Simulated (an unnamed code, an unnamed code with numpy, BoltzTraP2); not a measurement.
# PbO (Litharge): Seebeck coefficient, 600 K against p-type doping, fitted and tested on a withheld row

The database entry behind the starting cell differs from later determinations by our own check (an axis about 0.4 % long against later determinations), so it need not match the best structure at ambient conditions.

System: PbO (Litharge), 2 Pb and 2 O in the cell, space group P4/nmm. Cell as run: a = 3.990, b = 3.990, c = 5.010 Å, angles 90.0, 90.0, 90.0°, 4 atoms. From the study “Band extrema and thermoelectric coefficients of PbO (Litharge)”.

Method: DFT LDA, scalar-relativistic, plane waves, PAW (unnamed code). Settings shared by all rows: cutoff 420 eV, Gaussian occupations. Semilocal functionals usually give gaps that are too small, and light masses that are too light along with them. Spin–orbit coupling is left out, which can shift and split bands of the heavier elements. The cell is held at the given size, where this functional leaves a pressure of -1.6 GPa; gaps, masses and elastic constants belong to that cell.

Boltzmann transport in rigid bands with a constant relaxation time, without phonon drag. Mean of the diagonal.

Computed values, one withheld:

```csv
p-type doping (cm⁻³),"Seebeck coefficient, 600 K (μV/K)"
1.000e17,930.5
1.000e18,732.6
3.000e18,?
1.000e19,534.1
3.000e19,439.4
1.000e20,335.5
3.000e20,240.4
1.000e21,136.6
```

Q: Fit the rows given and predict the Seebeck coefficient, 600 K at p-type doping = 3.000e18 cm⁻³.

**Law.** For a non-degenerate semiconductor the Seebeck coefficient moves by (k/e) ln 10 = 198 μV/K for each decade of carriers, a straight line in log10 n. Only rows with |S| over 200 μV/K (a picked bound, near the onset of degeneracy) and past any maximum of |S| are used. In symbols, S = c0 + c1 log10 n, with Seebeck coefficient, 600 K in μV/K.

**Fit.** Least squares on 6 rows: the means are 18.9923 for log10 n and 535.417 for the value; the sums about the means are Sxx = 8.40871 and Sxy = -1668.81. So c1 = Sxy/Sxx = -198.462 and c0 = 535.417 − c1 × 18.9923 = 4304.67.

| p-type doping (cm⁻³) | log10 n | computed | fit | computed − fit |
| --- | --- | --- | --- | --- |
| 1.000e17 | 17 | 930.5 | 930.82 | -0.32 |
| 1.000e18 | 18 | 732.6 | 732.35 | 0.25 |
| 1.000e19 | 19 | 534.1 | 533.89 | 0.21 |
| 3.000e19 | 19.477 | 439.4 | 439.23 | 0.17 |
| 1.000e20 | 20 | 335.5 | 335.43 | 0.07 |
| 3.000e20 | 20.477 | 240.4 | 240.76 | -0.36 |

The slope is -198 μV/K a decade, 100 % of the non-degenerate 198.

**Prediction.** At p-type doping = 3.000e18 cm⁻³, log10 n = 18.477, so the law predicts 637.69 μV/K. The computed value is 637.9 μV/K, 0.21 above the prediction (under 0.1 % of it). The row lies between fitted rows, so this is an interpolation. The miss is about equal to the rms residual of the fit, 0.25.

Measured cost of this study's runs, whether or not they are used above (unnamed code, LDA, PbO, 4 atoms, cutoff 420 eV), all on 4 threads of Arm Neoverse V2, shared host:

| run | k-mesh | dense mesh | runs | wall time |
| --- | --- | --- | --- | --- |
| SCF | 4×4×4 | – | 1 | 1.1 s |
| relaxation of atoms | 8×8×6 | – | 1 | 7 s |
| SCF, dense-mesh levels and bands, from a saved state | 8×8×6 | 14×14×12 | 1 | 6.6 s |
| SCF and states at listed k-points, from a saved state | 8×8×6 | – | 3 | 1.9 to 4.7 s each |

[Launcher and loader lines and one remark on files are left out of these logs.]

[Logs are printed without paths, hosts, clocks, repeated set-up lines and the standing remarks that a program may print on its own settings, such as how far it seeks lower states.]

[Hosts, paths, dates, database ids (printed as entryN), source tags and the programs' standing remarks are cut or masked in the printed files.]
